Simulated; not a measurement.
# Bands by layer and vacuum level of trilayer HgI2, part 2 of 4

How far below the vacuum do the levels of trilayer HgI2 lie, and where along the normal do they sit?

DFT, PBEsol, plane-wave PAW, default files, scalar-relativistic (the session's first sound run).

So far, gap on the k-mesh (eV): step 3 (relaxation) 1.23.

### 4. Bands by layer

This is the main run. States are solved along the surface zone's path and weighed by where they lie along the normal, since photoemission sees the top layers.

The input, input.yaml:

```yaml
crystal:
  lattice:
    - [4.2185603661, 0.1072855938, 0.0]
    - [1.8699250697, 3.7830070044, 0.0]
    - [0.0, 0.0, 32.6476551]
  atoms:
    - { symbol: I, position: [0.3720582147, 0.3720582147, 0.7535880686] }
    - { symbol: Hg, position: [0.6542881918, 0.6542881918, 0.699094994] }
    - { symbol: I, position: [0.9350566944, 0.9350566944, 0.6443255797] }
    - { symbol: I, position: [0.631375744, 0.631375744, 0.5547403914] }
    - { symbol: Hg, position: [0.3511091209, 0.3511091209, 0.4999850038] }
    - { symbol: I, position: [0.0693193124, 0.0693193124, 0.4455415264] }
    - { symbol: I, position: [0.374038074, 0.374038074, 0.3556837091] }
    - { symbol: Hg, position: [0.6534943064, 0.6534943064, 0.3007824751] }
    - { symbol: I, position: [0.9353603414, 0.9353603414, 0.2463223129] }
kpoints:
  mp_grid: { grid: [8, 8, 1] }
scf:
  occupations: { method: fermi_dirac, width: 0.02 }
  n_extra_bands: 17
hamiltonian:
  xc: pbesol
  pseudopotentials: { kind: paw }
output:
  forces: true
  write_potential: true
  volumetric_format: []
  dos:
    projected: true
    de: 0.05
    e_range: [-30, 12]
    method: { smearing: { sigma: 0.12, scheme: gaussian } }
  eigenstates:
    kpoints:
      - [0.5, 0.0, 0.0]
      - [0.45833333, 0.0, 0.0]
      - [0.41666667, 0.0, 0.0]
      - [0.375, 0.0, 0.0]
      - [0.33333333, 0.0, 0.0]
      - [0.29166667, 0.0, 0.0]
      # [... 40 more points ...]
      - [0.04545455, -0.04545455, 0.0]
      - [0.02272727, -0.02272727, 0.0]
    e_range: [-8.0, 6.0]
    unfold:
      supercell_matrix: [[1, 0, 0], [0, 1, 0], [0, 0, 1]]
      layers:
        axis: 3
        edges: [0.123802, 0.328212, 0.418077, 0.581833, 0.67171, 0.876108]
```

Run with:

```sh
$ dft run input.yaml --threads 4 --pin off --max-ram 14336MiB --backend cpu --events-out ev --progress --plain --runs-dir out
```

Numbers of over 12 decimals in the logs are rounded to 6 here.

What it wrote:

```text
[...]
Crystal: 9 atoms, lattice volume = 514.469 Å³
Basis set: ecut = 420 eV, 9995 PW (Γ), exchange–correlation on 60×60×450 points (8 copies of the dense FFT grid, shifted against one another)
Bands: 98, of which v1, the nominal top of the filled ones, is band 81 counted from 1 (80 counted from 0)
Symmetry: 2 space group operations
[...]
k-points: 21 of 64 (time reversal used)
[...]
SCF iter   1: F=—  HF=-85599.943576 eV  |F-HF|=—  |Δ(HF+E_count)|=         —  Δρ=1.88e-3  dr2=2.03e-2  ethr=1.77e-3  ⟨swp⟩=10.4  Hψ=9764  notcnv=0  defer=86
[...]
SCF iter   8: F=-85599.940868 eV  HF=-85599.940868 eV  |F-HF|=9.86e-8  |Δ(HF+E_count)|=   1.79e-7  Δρ=3.42e-6  dr2=8.91e-8  ethr=6.17e-11  ⟨swp⟩=19.8  Hψ=17882  notcnv=0
SCF 1 converged in 8 iterations: F = -85599.940868 eV  dr2 = 8.91e-8
[...]
NSCF: frozen V_eff on 48 k-points
SCF converged after 8 iterations
Free energy (F): -85599.940868 eV
[...]
Internal energy: -85599.940868 eV  (E = F + TS)
E sigma→0 (E₀):  -85599.940868 eV
Fermi energy:    2.792251 eV
[...]
--- Forces (eV/Å), atoms counted from 1 ---
  atom   1  I     -0.00819800    -0.00523819     0.07364638
  atom   2  Hg     0.00977498     0.00624581     0.04827413
  atom   3  I      0.00344138     0.00219890     0.03313587
  atom   4  I     -0.00382837    -0.00244617    -0.00544995
  atom   5  Hg     0.00411877     0.00263173    -0.00342469
  atom   6  I     -0.00670300    -0.00428294     0.00389706
  atom   7  I      0.00810256     0.00517720    -0.02230932
  atom   8  Hg    -0.01307984    -0.00835748    -0.05241557
  atom   9  I      0.00637479     0.00407323    -0.07532690
  max |Σ_I F_I| component: 2.70e-5 eV/Å
--- Band table (eV; the first three rows and the last of 21) ---
  k-point 0: bands = [... 77 lower, 1.9000, 1.9221, 2.0643, 2.1750, 3.8902, 4.3989, 4.9819, 6.0222, ... 13 higher]
  k-point 1: bands = [... 77 lower, 1.7139, 1.8204, 1.9651, 2.1244, 4.2414, 4.5582, 4.8973, 6.4863, ... 13 higher]
  k-point 2: bands = [... 77 lower, 1.6051, 1.7222, 1.8358, 1.9973, 4.2494, 4.4393, 4.6583, 6.5486, ... 13 higher]
  k-point 20: bands = [... 77 lower, 1.5526, 1.5584, 1.7976, 1.8022, 3.4030, 3.6881, 3.8355, 6.5487, ... 13 higher]
```

Wall time 1.8 min (4 threads of Arm Neoverse V2, shared host); peak memory 2.5 GiB; 7.1 min of CPU time.

This step gave:

| Quantity | Value |
| --- | --- |
| free energy | -85599.9409 eV |
| Fermi energy | 2.792 eV |
| zero of energy | valence-band maximum |
| share of occupied states in no projected shell | 0.0092 of the occupied states in the window |

A(k,E), total over k along the path and E. Zero: valence-band maximum.

Ten even steps from '0' (0.1 eV⁻¹) to '9' (17.9 eV⁻¹), each cell a mean:
```
000110000134432222211000011000
122222344310011222231111222134
000012000012221112112233223410
222211212200000110000000000021
000000000000000000000000000000
000000000000000000000000000000
000121000222100000000112222100
211000000000111111221100000000
000000000000000000000000000000
000000000000000000000000000000
001112333211111100100000001223
333334655643233333211122334565
332233111134211000122222334311
011221101111232222211123332110
112210000012111212234443211000
121000000000121001122210000000
100000000000000111000000000000
222221111122211111112222222111
000000000000011111100000000000
322111111111111111222211111111
777777888899999999999998888887
222332222222211111111122223222
```
Columns: k along the path (Å⁻¹) from 0 to 3.15 (not evenly spaced); rows upwards: E (eV) from -7.08 to 6.32.

A(k,E), top over k along the path and E. Zero: valence-band maximum.

Ten even steps from '0' (0.0 eV⁻¹) to '9' (5.9 eV⁻¹), each cell a mean:
```
001110000013332111100000010000
011111233320001111111100111123
100001000001110001111222212210
111111101100000110000000000010
000000000000000000000000000000
000000000000000000000000000000
000011000111000000000001111100
111000000000110000111100000000
000000000000001111000000000000
000000000000000000000000000000
000001111000000000000000000011
222222333422222222111000112333
221222100122110000111221223210
000111000101111111100012221000
111100000001001111122332100000
010000000000011000111100000000
000000000000000111000000000000
111111111111100000001111111111
000000000000011111110000000000
000000000000000000000000000000
888988888899999999999999888888
332333333322222222222222223333
```
Columns: k along the path (Å⁻¹) from 0 to 3.15 (not evenly spaced); rows upwards: E (eV) from -7.08 to 6.32.

A(k,E), middle over k along the path and E. Zero: valence-band maximum.

Ten even steps from '_' (0.0 eV⁻¹) to '@' (6.4 eV⁻¹), each cell a mean:
```
__________________..::--::::..............__________________
......::::..::::::::______............::..______......__..::
__________..________..........____........::::::::::----____
..::::::....::......__________....______________________::..
____________________________________________________________
________________..__________________________________________
______......______......____________________............____
......__________________....................________________
____________________________________________________________
____________________________________________________________
______....::::::::............______________________....::::
::::--::::--++==++++--::::::::::--::....____..::::::--==++++
::::::::::--........::--::..________....::::....::----::....
____....::..______..__..::::::::::::::......::::::::....____
..........__________....____........::::--------::....______
..::..__________________......______..::::::....____________
..__________________________..........______________________
....::::............::::......______..::::::::::::..........
__________________________............______________________
--::::......__________________........____................__
****########%%%%%%%%@@@@%%@@@@@@@@@@@@@@@@@@%%######%%##%%%%
::::::::::::::::::::::::::::::::::::::::::::::::::::::::::::
```
Columns: k along the path (Å⁻¹) from 0 to 3.15 (not evenly spaced); rows upwards: E (eV) from -7.08 to 6.32.

Peaks of A(k,E) at the labelled points: for each region the eleven nearest the zero at most, each over 6 % of that point's highest, and the highest may be left out; weight and spread sum the levels within three half widths or 0.3 eV, so near peaks share levels. Peaks of the spectral function, the first 40 of 132 rows:

| point | weight on | E (eV) | A (1/eV) | weight near the peak | rms spread of levels (eV) |
| --- | --- | --- | --- | --- | --- |
| S | total | -1.52 | 7.283 | 3 | 0.117 |
| S | total | -1.36 | 8.34 | 3 | 0.117 |
| S | total | -1.24 | 8.342 | 5 | 0.201 |
| S | total | -1.04 | 9.827 | 4 | 0.164 |
| S | total | -1 | 9.778 | 4 | 0.164 |
| S | total | -0.78 | 8.011 | 5 | 0.2 |
| S | total | -0.62 | 8.791 | 4 | 0.151 |
| S | total | -0.52 | 8.611 | 4 | 0.151 |
| S | total | -0.38 | 7.3 | 3 | 0.105 |
| S | total | 1.54 | 6.654 | 2 | 0.149 |
| S | total | 1.84 | 6.982 | 2 | 0.096 |
| S | top | -3.54 | 2.398 | 0.532 | 0.047 |
| S | top | -3.46 | 1.786 | 0.592 | 0.108 |
| S | top | -2.56 | 1.738 | 0.614 | 0.108 |
| S | top | -2.34 | 2.499 | 0.67 | 0.116 |
| S | top | -1.52 | 1.709 | 0.623 | 0.086 |
| S | top | -1.36 | 2.626 | 0.623 | 0.086 |
| S | top | -1.04 | 2.356 | 0.794 | 0.135 |
| S | top | -0.78 | 2.772 | 1.129 | 0.199 |
| S | top | -0.52 | 1.961 | 0.776 | 0.13 |
| S | top | 1.54 | 2.717 | 0.661 | 0.144 |
| S | top | 1.84 | 1.633 | 0.271 | 0.059 |
| S | middle | -1.52 | 2.939 | 0.997 | 0.129 |
| S | middle | -1.36 | 1.902 | 0.997 | 0.129 |
| S | middle | -1.24 | 2.849 | 1.405 | 0.206 |
| S | middle | -0.98 | 2.329 | 1.109 | 0.183 |
| S | middle | -0.78 | 2.527 | 1.342 | 0.184 |
| S | middle | -0.62 | 2.959 | 1.24 | 0.152 |
| S | middle | -0.54 | 2.339 | 1.24 | 0.152 |
| S | middle | -0.38 | 2.203 | 0.917 | 0.109 |
| S | middle | 1.54 | 1.685 | 0.562 | 0.148 |
| S | middle | 1.84 | 2.174 | 0.641 | 0.096 |
| S | middle | 2.02 | 2.194 | 0.641 | 0.096 |
| Γ | total | -1.48 | 6.898 | 2 | 0.128 |
| Γ | total | -0.98 | 8.175 | 3 | 0.111 |
| Γ | total | -0.86 | 8.938 | 5 | 0.143 |
| Γ | total | -0.62 | 14.69 | 7 | 0.164 |
| Γ | total | -0.48 | 11.89 | 8 | 0.161 |
| Γ | total | -0.4 | 13.37 | 8 | 0.17 |
| Γ | total | -0.36 | 13.71 | 8 | 0.17 |

The DOS has structure finer than the step of the table below, so its rows give means over 1 eV, whole bins alone (the curve runs from -14.7 to 6.94 eV). Peaks (eV: height): total -12.0: 20.0, -6.1: 38.6, -4.5: 13.0, -1.1: 13.2; I 5p -4.5: 5.65, -2.4: 9.31, -1.1: 12.3, 2.0: 3.72; Hg 5d -6.1: 37.3; I 5s -12.0: 19.0; Hg 6s -4.5: 5.34, 2.0: 3.10.

* holds the states left over by the projection beside any projected weight of its own. DOS against E, zero at the valence-band maximum; means over each step; values in states/eV/cell:

| E (eV) | total | I 5p | Hg 5d | I 5s | Hg 6s | Hg 6p* |
| --- | --- | --- | --- | --- | --- | --- |
| -14 | 0 | 0 | 0 | 0 | 0 | 0 |
| -13 | 1.12 | 0.0129 | 0.0221 | 0.972 | 0.116 | 1.2e-4 |
| -12 | 10.9 | 0.0975 | 0.303 | 10.2 | 0.268 | 0.0144 |
| -11 | 0.00667 | 4.3e-5 | 9.6e-5 | 0.00650 | 1.0e-5 | 2.0e-5 |
| -10 | 0 | 0 | 0 | 0 | 0 | 0 |
| -9 | 0 | 0 | 0 | 0 | 0 | 0 |
| -8 | 0 | 0 | 0 | 0 | 0 | 0 |
| -7 | 6.07 | 0.738 | 5.01 | 0.220 | 0.0760 | 0.0240 |
| -6 | 23.9 | 0.870 | 22.8 | 0.148 | 0.0809 | 0.0312 |
| -5 | 2.42 | 1.01 | 0.338 | 0.0659 | 0.993 | 0.0101 |
| -4 | 3.83 | 1.80 | 0.378 | 0.175 | 1.46 | 0.0247 |
| -3 | 5.69 | 5.30 | 0.148 | 0.0321 | 0.0500 | 0.164 |
| -2 | 8.20 | 7.63 | 0.198 | 0.0435 | 0.0661 | 0.262 |
| -1 | 11.8 | 11.0 | 0.460 | 0.0274 | 0.118 | 0.185 |
| 0 | 4.02 | 3.71 | 0.203 | 0.00548 | 0.0659 | 0.0342 |
| 1 | 0.244 | 0.122 | 0.00364 | 0.00152 | 0.101 | 0.0155 |
| 2 | 5.13 | 2.55 | 0.0766 | 0.0841 | 2.11 | 0.313 |
| 3 | 0.623 | 0.309 | 0.00910 | 0.0158 | 0.255 | 0.0337 |
| 4 | 1.92 | 0.0491 | 7.4e-4 | 0.00186 | 0.0137 | 1.86 |
| 5 | 7.25 | 0.217 | 0.00445 | 0.00542 | 0.0616 | 6.96 |
| 6 | 6.34 | 0.123 | 0.00279 | 0.00165 | 0.0179 | 6.20 |

Sums over each group's atoms; a table of it gives point samples, which can step over narrow peaks. Table of DOS of the group by E, zero at the valence-band maximum; 7 of 12 lines; values in states/eV:

| E (eV) | other layers: I 5p | layer 2: Hg 5d | other layers: Hg 5d | middle: Hg 5d | other layers: I 5s | layer 1: I 5p | layer 3: I 5p |
| --- | --- | --- | --- | --- | --- | --- | --- |
| -14 | 0 | 0 | 0 | 0 | 0 | 0 | 0 |
| -13 | 5.5e-4 | 0.00130 | 1.3e-4 | 0.00118 | 0.0742 | 3.3e-4 | 2.7e-4 |
| -12 | 0.109 | 0.168 | 0.202 | 0.185 | 11.5 | 0.0211 | 0.0268 |
| -11 | 0 | 0 | 0 | 0 | 0 | 0 | 0 |
| -10 | 0 | 0 | 0 | 0 | 0 | 0 | 0 |
| -9 | 0 | 0 | 0 | 0 | 0 | 0 | 0 |
| -8 | 0 | 0 | 0 | 0 | 0 | 0 | 0 |
| -7 | 0.0430 | 0.635 | 0.0262 | 0.219 | 0.00999 | 0.0431 | 0.0502 |
| -6 | 0.637 | 11.3 | 11.0 | 13.0 | 0.120 | 0.102 | 0.106 |
| -5 | 0.0189 | 0.0172 | 8.3e-4 | 0.00849 | 7.5e-4 | 0.0156 | 0.0211 |
| -4 | 0.445 | 0.00675 | 0.0557 | 0.0213 | 0.0943 | 0.0348 | 0.0143 |
| -3 | 3.45 | 0.0487 | 0.0463 | 0.0684 | 0.0229 | 0.645 | 0.881 |
| -2 | 4.34 | 0.0530 | 0.0547 | 0.0520 | 0.0280 | 1.22 | 1.04 |
| -1 | 7.86 | 0.181 | 0.171 | 0.146 | 0.0223 | 2.56 | 1.86 |
| 0 | 1.52 | 0.0121 | 0.0513 | 0.0404 | 0.00227 | 0.0656 | 0.146 |
| 1 | 0.00262 | 1.9e-4 | 1.5e-5 | 3.4e-5 | 3.4e-5 | 0.00277 | 0.00278 |
| 2 | 2.25 | 0.0362 | 0.0316 | 0.0388 | 0.0616 | 0.620 | 0.634 |
| 3 | 0.0160 | 6.7e-5 | 2.2e-4 | 3.3e-4 | 0.00101 | 7.4e-4 | 0.00188 |
| 4 | 0.0237 | 9.7e-5 | 1.9e-4 | 2.5e-4 | 0.00104 | 0.00678 | 0.00726 |
| 5 | 0.143 | 0.00168 | 0.00138 | 0.00170 | 0.00428 | 0.0389 | 0.0341 |
| 6 | 0.0615 | 5.8e-4 | 6.6e-4 | 5.9e-4 | 5.2e-4 | 0.0124 | 0.0127 |

This run's widths, added to any smearing of the DOS itself: Gaussian 0.45 eV, Lorentzian 0.05 eV plus 0.05 an eV of depth. Table of intensity by binding energy, zero at the valence-band maximum; values in % of the maximum within 13 eV:

| binding energy (eV) | 21.2 eV | 40.8 eV | 100 eV | 1486.7 eV | 8047.8 eV |
| --- | --- | --- | --- | --- | --- |
| -1.0 | 0.914 | 0.246 | 0.207 | 0.330 | 0.402 |
| -0.5 | 1.78 | 0.372 | 0.286 | 0.556 | 0.711 |
| 0.0 | 15.0 | 1.97 | 1.21 | 4.10 | 5.95 |
| 0.5 | 73.7 | 9.68 | 5.32 | 16.2 | 20.7 |
| 1.0 | 99.6 | 13.2 | 6.74 | 19.3 | 23.0 |
| 1.5 | 76.8 | 9.97 | 5.02 | 14.8 | 17.6 |
| 2.0 | 60.6 | 7.64 | 3.85 | 12.0 | 14.8 |
| 2.5 | 60.1 | 7.50 | 3.88 | 12.2 | 15.0 |
| 3.0 | 40.0 | 5.27 | 3.02 | 8.89 | 11.1 |
| 3.5 | 22.8 | 3.55 | 2.35 | 5.71 | 7.09 |
| 4.0 | 11.4 | 3.31 | 3.02 | 5.18 | 7.96 |
| 4.5 | 25.3 | 7.81 | 7.39 | 12.0 | 17.6 |
| 5.0 | 11.2 | 7.11 | 6.96 | 8.73 | 10.6 |
| 5.5 | 11.3 | 18.8 | 18.9 | 22.0 | 25.3 |
| 6.0 | 41.9 | 81.2 | 81.3 | 85.2 | 88.8 |
| 6.5 | 47.4 | 85.7 | 85.7 | 83.3 | 80.9 |
| 7.0 | 18.8 | 30.6 | 30.7 | 29.1 | 27.6 |
| 7.5 | 4.44 | 7.21 | 7.29 | 7.04 | 6.93 |
| 8.0 | 1.87 | 2.98 | 3.09 | 3.06 | 3.21 |
| 8.5 | 1.09 | 1.70 | 1.84 | 1.85 | 2.10 |
| 9.0 | 0.734 | 1.12 | 1.32 | 1.34 | 1.69 |
| 9.5 | 0.534 | 0.822 | 1.10 | 1.14 | 1.63 |
| 10.0 | 0.409 | 0.661 | 1.09 | 1.14 | 1.91 |
| 10.5 | 0.326 | 0.604 | 1.36 | 1.44 | 2.79 |
| 11.0 | - | 0.708 | 2.34 | 2.52 | 5.57 |
| 11.5 | - | 1.40 | 6.51 | 7.03 | 16.7 |
| 12.0 | - | 2.98 | 15.3 | 15.8 | 35.8 |
| 12.5 | - | 2.24 | 10.9 | 11.7 | 25.7 |
| 13.0 | - | 0.899 | 3.98 | 4.48 | 9.77 |
| 13.5 | - | 0.421 | 1.59 | 1.76 | 3.75 |
| 14.0 | - | 0.267 | 0.859 | 0.935 | 1.94 |
| 14.5 | - | 0.198 | 0.557 | 0.601 | 1.21 |

Maxima picked by a test of local sharpness, so broad peaks and shoulders can be missing; peaks within 0.45 eV of a curve's cut are left out. Valence peaks, by row:

| photon energy (eV) | binding energy (eV) | height (% of the maximum within 13 eV) | main shell | its share (%) |
| --- | --- | --- | --- | --- |
| 21.2 | 6.283 | 52.59 | Hg 5d | 83.07 |
| 21.2 | 4.533 | 25.68 | I 5p | 87.28 |
| 21.2 | 2.333 | 62.89 | I 5p | 98.67 |
| 21.2 | 0.9827 | 100 | I 5p | 98.72 |
| 40.8 | 6.233 | 100 | Hg 5d | 99.1 |
| 40.8 | 4.583 | 8.142 | Hg 5d | 72.12 |
| 40.8 | 0.9827 | 13.24 | I 5p | 81.26 |
| 100 | 12.08 | 15.89 | I 5s | 92.27 |
| 100 | 6.233 | 100 | Hg 5d | 99.21 |
| 100 | 4.633 | 7.731 | Hg 5d | 77.36 |
| 100 | 0.9327 | 6.786 | I 5p | 61.98 |
| 1487 | 12.08 | 16.41 | I 5s | 91.44 |
| 1487 | 6.233 | 100 | Hg 5d | 97.87 |
| 1487 | 4.533 | 12.19 | Hg 5d | 47.76 |
| 1487 | 2.333 | 12.59 | I 5p | 87.98 |
| 1487 | 0.8827 | 19.51 | I 5p | 86.53 |
| 8048 | 12.08 | 36.74 | I 5s | 95.25 |
| 8048 | 6.183 | 100 | Hg 5d | 96.71 |
| 8048 | 4.483 | 17.74 | Hg 5d | 32.14 |
| 8048 | 2.333 | 15.59 | I 5p | 87.64 |
| 8048 | 0.8327 | 23.56 | I 5p | 87.35 |

From the valence-band maximum. Planar mean, electrostatic potential against z:

| z (Å) | planar mean, electrostatic potential (eV) |
| --- | --- |
| 0 | 5.82 |
| 2 | 5.85 |
| 4 | 5.88 |
| 6 | 5.78 |
| 8 | 0.0391 |
| 10 | -4.86 |
| 12 | -0.275 |
| 14 | -0.116 |
| 16 | -4.41 |
| 18 | -0.286 |
| 20 | 3.13 |
| 22 | -1.32 |
| 24 | -1.28 |
| 26 | 4.92 |
| 28 | 5.75 |
| 30 | 5.78 |
| 32 | 5.81 |

The spectra weight each projected shell by its atomic cross section (Dirac–Hartree–Slater) and angular factor, for linear light with the analyser at 10° from the polarisation. Broadening, on top of any smearing of the DOS itself: a Gaussian of 0.45 eV and a Lorentzian of 0.05 eV plus 0.05 times the binding energy (full widths), Fermi edge at 300 K. Each atom is damped by exp[−depth/(λ cos θ)], θ = 75° from the normal, λ from the universal curve. Curves are cut 10 eV under the photon energy, above any shell that the free atom's threshold puts out of reach, or at the lower edge of the window: 10.9 eV at 21.2 eV, 14.7 eV at 40.8 eV, 14.7 eV at 100 eV, 14.7 eV at 1486.7 eV and 14.7 eV at 8047.8 eV. A star in tables and legends marks shells that hold the states left over by the projection (0.9 % of the filled ones), a stand-in for orbitals that the files don't project on. Dipole terms alone, which is rough above 3 keV; no background, satellites or final-state effects.

Share of each shell in the spectrum's area (%), by photon energy:

| shell | 21.2 eV | 40.8 eV | 100 eV | 1486.7 eV | 8047.8 eV |
| --- | --- | --- | --- | --- | --- |
| I 5s | 0.0 | 1.8 | 13.6 | 11.7 | 22.4 |
| I 5p | 81.5 | 16.8 | 6.5 | 23.0 | 23.1 |
| Hg 6s | 0.2 | 0.0 | 0.3 | 1.0 | 2.8 |
| Hg 5d | 18.1 | 81.4 | 79.5 | 64.2 | 51.5 |

Cross sections used, in Mb an electron:

| shell | 21.2 eV | 40.8 eV | 100 eV | 1486.7 eV | 8047.8 eV |
| --- | --- | --- | --- | --- | --- |
| I 5s | - | 0.050 | 0.046 | 9.6e-4 | 3.8e-5 |
| I 5p | 1.9 | 0.19 | 0.024 | 7.5e-4 | 1.8e-5 |
| Hg 6s | 0.13 | 0.016 | 0.010 | 3.3e-4 | 1.7e-5 |
| Hg 5d | 1.9 | 4.1 | 0.23 | 0.0028 | 4.7e-5 |

Regions along c: top from 21.9 to 28.6 Å, middle from 13.6 to 19.0 Å.

The largest force component on a free atom is 0.075 eV/Å. The relaxation held a dispersion term that this run leaves out, so the two needn't agree; the term doesn't enter the levels.

[end of part 2 of 4]

[Logs are printed without paths, hosts, clocks, repeated set-up lines and the standing remarks that a program may print on its own settings, such as how far it seeks lower states.]

[Hosts, paths, dates, database ids (printed as entryN), source tags and the programs' standing remarks are cut or masked in the printed files.]

[Maps of the electrostatic potential energy from the program leave out the sawtooth potential of an applied field or a dipole correction, so their vacuum need not be flat; work functions include it.]
